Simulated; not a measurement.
# CoO: which magnetic order is lowest

A self-consistent run ends on one state, which hangs on the start. Several orders of CoO are therefore started and their energies compared.

Main program and level: unnamed code; PBE with U = 3.5 eV on Co d; plane-wave spin-polarised DFT, collinear, default PAW files, self-consistent single point.

## Step 1: The starting structure

It takes space group Fm-3m (No. 225, cubic). Conventional cell: a = 4.263 Å, b = 4.263 Å, c = 4.263 Å, α = 90.00°, β = 90.00°, γ = 90.00°. Co has 6 O at 2.13 Å nearest. Nearest to O lie 6 Co at 2.13 Å. Farther neighbours and most contacts between anions are not listed.

## Step 2: Start 1: ferro +

The first start has every moment pointing the same way.

Contents of input.yaml:

```yaml
crystal:
  lattice:
    - [0.0, 2.1315, 2.1315]
    - [2.1315, 0.0, 2.1315]
    - [2.1315, 2.1315, 0.0]
  atoms:
    - { symbol: Co, position: [0.0, 0.0, 0.0], spin: 3.0 }
    - { symbol: O, position: [0.5, 0.5, 0.5] }
magnetization:
  spin_polarized: true
kpoints:
  mp_grid: { grid: [10, 10, 10] }
hamiltonian:
  xc: pbe
  hubbard: { sites: [{ species: Co, l: d, u_eff: 3.5 }] }
scf:
  occupations: { method: fermi_dirac, width: 0.05 }
checkpoint:
  write: ground.run
  compress: false
  write_wavefunctions: false
  write_every: 100000
```

Started as:

```bash
$ dft run input.yaml --threads 2 --pin off --max-ram 5120MiB --backend cpu --events-out ev --progress --plain --runs-dir out
```

Numbers of over 12 decimals in the logs are rounded to 6 here.

Output:

```text
Co: projections on atomic orbitals take those of the free atom [Ne] 3s2 3p6 3d7 4s2, of charge +0.00 (hamiltonian.pseudopotentials.projection_atoms); the dataset's partial waves leave at most 1.4e-6 of an orbital's norm unspanned inside its sphere
O: projections on atomic orbitals take those of the free atom [He] 2s2 2p4, of charge +0.00 (hamiltonian.pseudopotentials.projection_atoms); the dataset's partial waves leave at most 1.9e-8 of an orbital's norm unspanned inside its sphere
Engine: dft, x86_64-unknown-linux-gnu
Pseudopotentials: kind: paw
Pseudopotential: Co, paw, valence charge 17, recommended cutoff 420 eV (normal), Co.paw
Pseudopotential: O, paw, valence charge 6, recommended cutoff 420 eV (normal), O.paw
Functional definition: PBE
  parameter kappa = 0.804
  parameter beta = 0.066725
  exchange = pbe_x(kappa = kappa, mu = beta*pi^2/3)
  correlation = pbe_c(beta = beta)
Crystal: 2 atoms, lattice volume = 19.368 Å³
Basis set: ecut = 420 eV, 339 PW (Γ)
Bands: 17, of which v1, the nominal top of the filled ones, is band 12 counted from 1 (11 counted from 0)
Symmetry: 48 space group operations
Space group: Fm-3m (ITA 225), of the structure as read, at distance tolerance 2.7e-5 Å
Magnetic group: BNS 225.116 (UNI 1618), of the structure as read, at distance tolerance 2.7e-5 Å
k-points: 47 of 1000
Non-local potential: Co, projectors of the file, l = 0: 3, l = 1: 2, l = 2: 3, l = 3: 1
Non-local potential: O, projectors of the file, l = 0: 2, l = 1: 2, l = 2: 1
PAW form: soft (Blöchl's): semilocal exchange-correlation on the pseudo side does not see the compensation charge
PAW one-centre angular grid: Co, 590 points (default); XC on 64 Gauss nodes
PAW one-centre angular grid: O, 110 points (default); XC on 64 Gauss nodes
Initial density: superposition of atomic densities (chi_scale 0.1, normalization cell, long waves kept (reshape's long-wave potential 0.00 eV rms))
Starting moments: Σ|m| = 3 μB on 1 of 2 sites
Initial wavefunctions: pseudopotential atomic-orbital guess
Functional: x = pbe(κ = 0.804, μ = 0.219515), c = pbe(β = 0.066725)
SCF iter   1: F=—  HF=-5691.678080 eV  |F-HF|=—  |Δ(HF+E_count)|=         —  Δρ=3.35e-1 (↑9.63e-2 ↓3.35e-1)  dr2=2.64e1  dr2_m=3.28e0  M=1.714 μB ∫|m|=1.714 μB  β_m=0.30  ethr=3.10e-3  ⟨swp⟩=5.6  Hψ=6964  notcnv=0
preconditioner: auto → none  [metal: Δε(μ)=0.008 eV  Ē_g=14.668 eV  σ=0.050 eV  W_gap=0.04  n_scr=8 (ndim 8)  ℏωp=32.7 eV  f_vac=0.000  D(μ)=3.90/eV (n_scr^D=64)  sad-step TF]
SCF iter   2: F=—  HF=-5690.044956 eV  |F-HF|=—  |Δ(HF+E_count)|=    1.63e0  Δρ=1.05e-1 (↑5.85e-2 ↓1.05e-1)  dr2=1.42e0  dr2_m=5.79e-1  M=3.000 μB ∫|m|=3.001 μB  β_m=1.00  ethr=3.10e-3  ⟨swp⟩=3.0  Hψ=4326  notcnv=0  defer=35
SCF iter   3: F=—  HF=-5689.962407 eV  |F-HF|=—  |Δ(HF+E_count)|=   8.25e-2  Δρ=3.52e-2 (↑3.52e-2 ↓3.21e-2)  dr2=3.18e-1  dr2_m=5.82e-3  M=3.000 μB ∫|m|=3.008 μB  β_m=1.00  ethr=3.10e-3  ⟨swp⟩=2.8  Hψ=3683  notcnv=0  defer=31
SCF iter   4: F=—  HF=-5690.206759 eV  |F-HF|=—  |Δ(HF+E_count)|=   2.44e-1  Δρ=1.32e-2 (↑1.03e-2 ↓1.32e-2)  dr2=2.74e-2  dr2_m=5.48e-3  M=2.975 μB ∫|m|=2.986 μB  β_m=0.30  ethr=1.38e-3  ⟨swp⟩=2.3  Hψ=3164  notcnv=0  defer=46
Mixer restart at iter 4: flushing history
spin-set hold released at iteration 4 (site moments contracting): the magnetisation degrees of freedom join the quasi-Newton model from the next iteration; the mixer history was flushed
SCF iter   5: F=—  HF=-5690.344850 eV  |F-HF|=—  |Δ(HF+E_count)|=   1.38e-1  Δρ=1.01e-2 (↑8.97e-3 ↓1.01e-2)  dr2=2.90e-2  dr2_m=5.28e-4  M=2.996 μB ∫|m|=3.010 μB  β_m=0.59  ethr=1.19e-4  ⟨swp⟩=2.5  Hψ=3077  notcnv=0  defer=54
SCF iter   6: F=—  HF=-5690.481961 eV  |F-HF|=—  |Δ(HF+E_count)|=   1.37e-1  Δρ=2.04e-2 (↑1.01e-2 ↓2.04e-2)  dr2=8.47e-2  dr2_m=1.96e-2  M=2.880 μB ∫|m|=2.895 μB  β_m=0.59  ethr=1.19e-4  ⟨swp⟩=2.2  Hψ=3033  notcnv=0  defer=54
SCF iter   7: F=—  HF=-5690.508401 eV  |F-HF|=—  |Δ(HF+E_count)|=   2.64e-2  Δρ=3.39e-3 (↑2.97e-3 ↓3.39e-3)  dr2=1.12e-3  dr2_m=1.45e-3  M=2.905 μB ∫|m|=2.922 μB  β_m=0.76  ethr=1.19e-4  ⟨swp⟩=2.3  Hψ=3510  notcnv=0  defer=62
SCF iter   8: F=—  HF=-5690.509036 eV  |F-HF|=—  |Δ(HF+E_count)|=   6.36e-4  Δρ=3.04e-3 (↑1.28e-3 ↓3.04e-3)  dr2=6.29e-4  dr2_m=7.09e-4  M=2.891 μB ∫|m|=2.908 μB  β_m=0.62  ethr=4.89e-6  ⟨swp⟩=1.5  Hψ=1904  notcnv=0  defer=62
SCF iter   9: F=—  HF=-5690.509117 eV  |F-HF|=—  |Δ(HF+E_count)|=   8.10e-5  Δρ=2.48e-3 (↑1.73e-3 ↓2.48e-3)  dr2=5.04e-4  dr2_m=6.67e-4  M=2.883 μB ∫|m|=2.900 μB  β_m=0.80  ethr=2.73e-6  ⟨swp⟩=2.3  Hψ=2063  notcnv=0  defer=62
[...]
SCF 1 converged in 13 iterations: F = -5690.509337 eV  dr2 = 4.14e-8
  greatest PAW one-centre occupation: 1.004 electrons in one spin orbital (limit 2), on the Co atom at site 0 (counted from 0), in its partial waves of l = 1
Symmetry: 12 space group operations
k-points: 116 of 1000
Initial density: read from a saved state, or passed on in memory by an earlier SCF of this step, an earlier step, the calling program or the single point that the run made first
Starting moments: Σ|m| = 3 μB on 1 of 2 sites; this step starts from the density that it was given
[...]
preconditioner: auto → none  [insulator: Δε(μ)=1.130 eV  Ē_g=14.762 eV  σ=0.050 eV  W_gap=1.00  n_scr=8 (ndim 8)  ℏωp=32.7 eV  f_vac=0.000  D(μ)=0.00/eV (n_scr^D=0)  ε∞_Penn≈5.9]
[...]
SCF iter   4: F=—  HF=-5691.366245 eV  |F-HF|=—  |Δ(HF+E_count)|=   1.06e-4  Δρ=4.47e-5 (↑4.47e-5 ↓4.09e-5)  dr2=5.76e-7  dr2_m=9.79e-8  M=3.000 μB ∫|m|=3.007 μB  ethr=7.74e-7  ⟨swp⟩=1.0  Hψ=8816  notcnv=0
SCF iter   5: F=-5691.366245 eV  HF=-5691.366245 eV  |F-HF|=3.32e-8  |Δ(HF+E_count)|=   3.09e-7  Δρ=1.25e-5 (↑1.25e-5 ↓5.09e-6)  dr2=2.69e-8  dr2_m=2.73e-9  M=3.000 μB ∫|m|=3.007 μB  ethr=4.35e-10  ⟨swp⟩=1.6  Hψ=11321  notcnv=0
SCF iter   6: F=-5691.366245 eV  HF=-5691.366245 eV  |F-HF|=3.32e-8  |Δ(HF+E_count)|=  2.73e-11  Δρ=1.24e-5 (↑1.24e-5 ↓5.15e-6)  dr2=2.69e-8  dr2_m=2.68e-9  M=3.000 μB ∫|m|=3.007 μB  ethr=1.17e-10  ⟨swp⟩=1.0  Hψ=12048  notcnv=0
SCF 2 converged in 6 iterations: F = -5691.366245 eV  dr2 = 2.69e-8
iter 1 solved again at ethr=9.68e-9 eV; its pass at ethr=3.10e-3 eV (dr2=2.23e-6 eV) is discarded
SCF iter   1: F=—  HF=-5691.366245 eV  |F-HF|=—  |Δ(HF+E_count)|=         —  Δρ=1.23e-5 (↑1.23e-5 ↓5.26e-6)  dr2=2.69e-8  dr2_m=2.55e-9  M=3.000 μB ∫|m|=3.007 μB  β_m=0.30  ethr=9.68e-9  ⟨swp⟩=3.1  Hψ=29201  notcnv=0
preconditioner: auto → none  [insulator: Δε(μ)=1.358 eV  Ē_g=14.827 eV  σ=0.050 eV  W_gap=1.00  n_scr=8 (ndim 8)  ℏωp=32.7 eV  f_vac=0.000  D(μ)=0.00/eV (n_scr^D=0)  ε∞_Penn≈5.9]
SCF iter   2: F=-5691.366245 eV  HF=-5691.366245 eV  |F-HF|=1.45e-9  |Δ(HF+E_count)|=   8.91e-9  Δρ=3.80e-6 (↑3.80e-6 ↓3.54e-6)  dr2=2.66e-9  dr2_m=1.55e-9  M=3.000 μB ∫|m|=3.007 μB  ethr=1.17e-10  ⟨swp⟩=4.2  Hψ=11521  notcnv=0
SCF 3 converged in 2 iterations: F = -5691.366245 eV  dr2 = 2.66e-9
Symmetry: 4 space group operations
k-points: 282 of 1000
Initial wavefunctions: those read from a saved state, or passed on in memory by an earlier step or the calling program
iter 1 solved again at ethr=1.14e-11 eV; its pass at ethr=4.35e-6 eV (dr2=2.63e-9 eV) is discarded
SCF iter   1: F=—  HF=-5691.366245 eV  |F-HF|=—  |Δ(HF+E_count)|=         —  Δρ=3.81e-6 (↑3.81e-6 ↓3.53e-6)  dr2=2.63e-9  dr2_m=1.56e-9  M=3.000 μB ∫|m|=3.007 μB  ethr=1.14e-11  ⟨swp⟩=1.0  Hψ=56762  notcnv=0
SCF iter   2: F=—  HF=-5691.366245 eV  |F-HF|=—  |Δ(HF+E_count)|=   3.95e-7  Δρ=4.47e-5 (↑3.30e-5 ↓4.47e-5)  dr2=4.64e-7  dr2_m=4.85e-8  M=3.000 μB ∫|m|=3.007 μB  ethr=4.35e-6  ⟨swp⟩=1.0  Hψ=41633  notcnv=0
SCF iter   3: F=-5691.366245 eV  HF=-5691.366245 eV  |F-HF|=1.81e-8  |Δ(HF+E_count)|=   4.00e-7  Δρ=6.83e-6 (↑5.85e-6 ↓6.83e-6)  dr2=1.86e-8  dr2_m=2.16e-10  M=3.000 μB ∫|m|=3.007 μB  ethr=4.35e-10  ⟨swp⟩=1.1  Hψ=21544  notcnv=0
an SCF along what the orbitals of the run's state read of its open shells (or to have them read: on a GPU, or by another smearing), with 44 of the crystal's symmetry operations given up (282 k-points in place of 47), reached no lower state that the run goes on to. This is no proof of a minimum
SCF converged after 2 iterations
Magnetization: 3.0000 μB (13.0000 up, 10.0000 down)
Absolute magnetization: 3.0058 μB (∫|ρ↑−ρ↓|, with the PAW one-centre terms)
Spin contamination: 0.0032 ħ² per cell (⟨S²⟩ above its minimum at these occupations)
Per-site moments (μB) at R_I (Å): [(2.604091, 0.87924375), (0.226632, 0.87924375)]
Free energy (F): -5691.366245 eV
Harris-Foulkes:  -5691.366245 eV  (|F-HF|=1.45e-9)
Internal energy: -5691.366245 eV  (E = F + TS)
E sigma→0 (E₀):  -5691.366245 eV
Entropy (-TS):   -0.000000 eV (-0.000 meV/atom)
Fermi energy:    14.139310 eV
--- Per-component energies (eV) ---
  E_band       = -318.511424
  E_kinetic    = 617.280618
  E_local      = -3435.536772  (includes V_loc(G=0)·N_el)
  E_nonlocal   = 514.757377
  E_hartree    = 1409.642324
  E_xc         = -228.829120
  E_vxc        = -294.042069  (∫ρ·V_xc dr)
  E_hubbard    = 0.533902  (on-site DFT+U / exact-exchange correction)
  E_vhub       = -11.668050  (the Hubbard potential's part of the band-sum identity)
  E_paw        = -1677.152045  (= ΣΔE_a)
  E_vpaw       = -528.589643  (= ΣTr[D̂ρ^β])
  E_aug_tail   = 0.002536  (compensation charges beyond the density's cutoff)
  E_ewald      = -2892.065066
  E_smearing   = -0.000000  (= −TS)
  E_closure    = -0.000000  (closes the sum)
  Σ components = -5691.366245   (vs F -5691.366245, Δ=0.00e0)
--- Band table (eV; the first three rows and the last of 232) ---
  k-point 0 ↑: bands = [... 8 lower, 9.2107, 9.2107, 11.0437, 11.1080, 11.1080, 14.8018, 30.4839, 31.5278, ... 1 higher]
  k-point 1 ↑: bands = [... 8 lower, 8.9789, 9.2178, 10.6793, 11.3727, 11.4496, 15.5404, 28.6648, 31.1869, ... 1 higher]
  k-point 2 ↑: bands = [... 8 lower, 8.4821, 9.3600, 10.4008, 12.0335, 12.1314, 16.9232, 26.3200, 29.8839, ... 1 higher]
  k-point 115 ↓: bands = [... 8 lower, 11.6142, 11.6142, 15.9095, 17.6189, 17.6189, 19.2235, 24.1130, 27.6446, ... 1 higher]
Occupation matrices written to <dir>
```

The job ended after 15 s (2 threads of Intel Xeon 6975P-C (Granite Rapids), shared host; peak memory 0.8 GiB).

Site moment by atom:

| atom | site moment (μB) |
| --- | --- |
| Co1 | 2.60 |
| O2 | 0.23 |

The run ends ferromagnetic, with moments up to 2.60 μB.

## Step 3: Start 2: antiferro q=(0,1/2,1/2) +−

Wavevectors q are in fractions of the reciprocal vectors of the first cell as typed.

Opposed moments come next; the k mesh has the same density, so that energies compare.

The shells start from the occupation matrices of the lowest run so far, in the hope that the orders share one orbital state.

This order needs a doubled cell of 4 atoms.

Contents of input.yaml:

```yaml
crystal:
  lattice:
    - [0.0, 2.1315, 2.1315]
    - [4.263, 0.0, 4.263]
    - [4.263, 2.1315, 2.1315]
  atoms:
    - { symbol: Co, position: [0.0, 0.0, 0.0], spin: 3.0 }
    - { symbol: Co, position: [0.0, 0.5, 0.0], spin: -3.0 }
    - { symbol: O, position: [0.5, 0.0, 0.5] }
    - { symbol: O, position: [0.5, 0.5, 0.5] }
magnetization:
  spin_polarized: true
kpoints:
  mp_grid: { grid: [10, 5, 10] }
hamiltonian:
  xc: pbe
  hubbard:
    occupation_matrices:
      a0_more:
        matrix:
          - [0.9964, 0.0, 0.0, 0.0, 0.0]
          - [0.0, 0.998, 0.0, 0.0, 0.0]
          - [0.0, 0.0, 0.998, 0.0, 0.0]
          - [0.0, 0.0, 0.0, 0.9964, 0.0]
          - [0.0, 0.0, 0.0, 0.0, 0.998]
      a0_less:
        matrix:
          - [0.1641, -0.0692, -0.0692, 0.0, -0.1384]
          - [-0.0692, 0.6534, -0.3013, -0.1199, 0.3013]
          - [-0.0692, -0.3013, 0.6534, 0.1199, 0.3013]
          - [0.0, -0.1199, 0.1199, 0.1641, 0.0]
          - [-0.1384, 0.3013, 0.3013, 0.0, 0.6534]
    sites:
      - { site: 0, l: d, u_eff: 3.5, starting_ns: [{ spin: up, occupation_matrix: a0_more }, { spin: down, occupation_matrix: a0_less }] }
      - { site: 1, l: d, u_eff: 3.5, starting_ns: [{ spin: up, occupation_matrix: a0_less }, { spin: down, occupation_matrix: a0_more }] }
scf:
  occupations: { method: fermi_dirac, width: 0.05 }
  lower_state_search: "off"
checkpoint:
  write: ground.run
  compress: false
  write_wavefunctions: false
  write_every: 100000
```

Output:

```text
Warning: crystal.symmetry: narrowed to the stabiliser of the occupation matrices — unitary ops 16 → 2, anti-unitary 16 → 2; lowered by the specified shells (site 0, l: d), (site 1, l: d); largest admitted image defect 4.4e-16, smallest excluded 4.2e-5 — at a rounding scale rather than a splitting's, so precision (not physics) most likely lowered the group: (i) a fixed point transcribed at too few decimals — re-emit the block at full precision (to 7 decimals or more, rounded to nearest) from a symmetrised source (a converged report's `n_mat` / `n_mat_spinor`) (of a frozen-density pass: in the run whose state it reads); [rest of the remark cut]
basis.fft_grid_basis auto: the FFT boxes are laid along the combinations [[1, 0, 0], [0, 1, -1], [-1, 0, 1]] of the cell's own vectors, 3.014, 3.014 and 4.263 Å long. The dense box has 24×24×30 points. Along the cell's own vectors, as sized, it would have 24×45×36, 2.25 times as many. basis.fft_grid_basis: typed keeps the cell's own vectors: state it where this run's energies or levels are differenced outside the engine with another run's, or held beside a run that keeps those vectors.
[...]
Crystal: 4 atoms, lattice volume = 38.736 Å³
Basis set: ecut = 420 eV, 727 PW (Γ), FFT grids on a1, a2−a3, −a1+a3
Bands: 32, of which v1, the nominal top of the filled ones, is band 23 counted from 1 (22 counted from 0)
Symmetry: 2 space group operations
k-points: 252 of 500
[...]
Starting moments: Σ|m| = 6 μB on 2 of 4 sites
[...]
SCF iter   1: F=—  HF=-11384.074499 eV  |F-HF|=—  |Δ(HF+E_count)|=         —  Δρ=1.64e-1 (↑1.64e-1 ↓1.64e-1)  dr2=2.46e1  dr2_m=2.01e0  M=0.000 μB ∫|m|=4.264 μB  β_m=0.30  ethr=3.10e-3  ⟨swp⟩=5.6  Hψ=29342  notcnv=0  defer=72
[...]
spin=Collinear: Kerker preconditioning applied to the charge; magnetization (m = ρ↑ − ρ↓) channel mixes plain (no charge-response kernel on spin).
SCF iter   2: F=—  HF=-11381.903718 eV  |F-HF|=—  |Δ(HF+E_count)|=    2.17e0  Δρ=6.51e-2 (↑6.51e-2 ↓6.51e-2)  dr2=1.01e0  dr2_m=7.69e-1  M=0.000 μB ∫|m|=5.675 μB  β_m=1.00  ethr=3.10e-3  ⟨swp⟩=3.0  Hψ=18965  notcnv=0  defer=506
[...]
SCF iter  12: F=-11382.701878 eV  HF=-11382.701878 eV  |F-HF|=1.44e-8  |Δ(HF+E_count)|=   9.59e-8  Δρ=3.59e-6 (↑3.59e-6 ↓3.59e-6)  dr2=1.54e-9  dr2_m=2.52e-9  M=0.000 μB ∫|m|=5.720 μB  ethr=2.17e-10  ⟨swp⟩=3.0  Hψ=15546  notcnv=0
SCF 1 converged in 12 iterations: F = -11382.701878 eV  dr2 = 1.54e-9
[...]
SCF converged after 12 iterations
Magnetization: 0.0000 μB (23.0000 up, 23.0000 down)
Absolute magnetization: 5.7214 μB (∫|ρ↑−ρ↓|, with the PAW one-centre terms)
[...]
Per-site moments (μB) at R_I (Å): [(2.596301, 0.87924375), (-2.596301, 0.87924375), (-0.075777, 0.87924375), (0.075777, 0.87924375)]
Free energy (F): -11382.701878 eV
[...]
Internal energy: -11382.701878 eV  (E = F + TS)
E sigma→0 (E₀):  -11382.701878 eV
Fermi energy:    14.323919 eV
[...]
--- Specified on-site occupations, and those of the state reported ---
  electrons in the specified blocks: 14.5504 specified, 14.5466 found
  site 0 (l=d) ↓: largest change of an orbital's occupation 0.0054; electrons 2.2884 specified, 2.2887 found; spectral distance 0.0072
  site 1 (l=d) ↑: largest change of an orbital's occupation 0.0054; electrons 2.2884 specified, 2.2887 found; spectral distance 0.0072
[...]
Occupation matrices written to <dir>
```

Wall time 5.8 s (2 threads); peak memory 0.73 GiB; 11 s of CPU time.

Site moment by atom:

| atom | site moment (μB) |
| --- | --- |
| Co1 | 2.60 |
| Co2 | -2.60 |
| O3 | -0.08 |
| O4 | 0.08 |

The run ends antiferromagnetic, with moments up to 2.60 μB, 7.65 meV an atom above the first run in free energy.

## Step 4: Run 3 (antiferro q=(0,0,1/2) +−)

The density is converged from the given moments; the state reached depends on that start.

The shells start from the occupation matrices of the lowest run so far, in the hope that the orders share one orbital state.

The cell is doubled to 4 atoms to hold this order.

This run holds the same structure in another cell (b 6.029 → 3.014 Å, c 5.221 → 6.029 Å, α 30.0 → 60.0°, β 54.7 → 60.0°).

Changes to input.yaml since step 3:

```diff
@@ -3,9 +3,9 @@
     - [0.0, 2.1315, 2.1315]
-    - [4.263, 0.0, 4.263]
-    - [4.263, 2.1315, 2.1315]
+    - [2.1315, 0.0, 2.1315]
+    - [4.263, 4.263, 0.0]
   atoms:
     - { symbol: Co, position: [0.0, 0.0, 0.0], spin: 3.0 }
-    - { symbol: Co, position: [0.0, 0.5, 0.0], spin: -3.0 }
-    - { symbol: O, position: [0.5, 0.0, 0.5] }
-    - { symbol: O, position: [0.5, 0.5, 0.5] }
+    - { symbol: Co, position: [0.0, 0.0, 0.5], spin: -3.0 }
+    - { symbol: O, position: [0.5, 0.5, 0.25] }
+    - { symbol: O, position: [0.5, 0.5, 0.75] }
 magnetization:
@@ -13,3 +13,3 @@
 kpoints:
-  mp_grid: { grid: [10, 5, 10] }
+  mp_grid: { grid: [10, 10, 5] }
 hamiltonian:
```

Output:

```text
[...]
Crystal: 4 atoms, lattice volume = 38.736 Å³
Basis set: ecut = 420 eV, 707 PW (Γ)
Bands: 32, of which v1, the nominal top of the filled ones, is band 23 counted from 1 (22 counted from 0)
Symmetry: 4 space group operations
k-points: 141 of 500
[...]
Starting moments: Σ|m| = 6 μB on 2 of 4 sites
[...]
Free energy (F): -11382.902982 eV
[...]
Internal energy: -11382.902982 eV  (E = F + TS)
E sigma→0 (E₀):  -11382.902982 eV
Fermi energy:    13.946104 eV
[...]
--- Specified on-site occupations, and those of the state reported ---
  electrons in the specified blocks: 14.5504 specified, 14.6123 found
[...]
Occupation matrices written to <dir>
[key lines of the parts left out:]
SCF converged after 18 iterations
Magnetization: 0.0000 μB (23.0000 up, 23.0000 down)
```

Wall time 8 s (2 threads); peak memory 0.6 GiB.

Site moment by atom:

| atom | site moment (μB) |
| --- | --- |
| Co1 | 2.54 |
| Co2 | -2.54 |
| O3 | 0.00 |
| O4 | 0.00 |

The run ends antiferromagnetic, with moments up to 2.54 μB, 42.6 meV an atom below the first run in free energy.

[end of part 1 of 2]

[Logs and program files are shortened in this print: banners, set-up blocks, solver, clock and traceback lines can be left out without a mark of their own.]

[Logs are printed without paths, hosts, clocks, repeated set-up lines and the standing remarks that a program may print on its own settings, such as how far it seeks lower states.]

[Hosts, paths, dates, database ids (printed as entryN), source tags and the programs' standing remarks are cut or masked in the printed files.]

[Where a cell is said to come from a database of computed structures, the database is the Materials Project.]
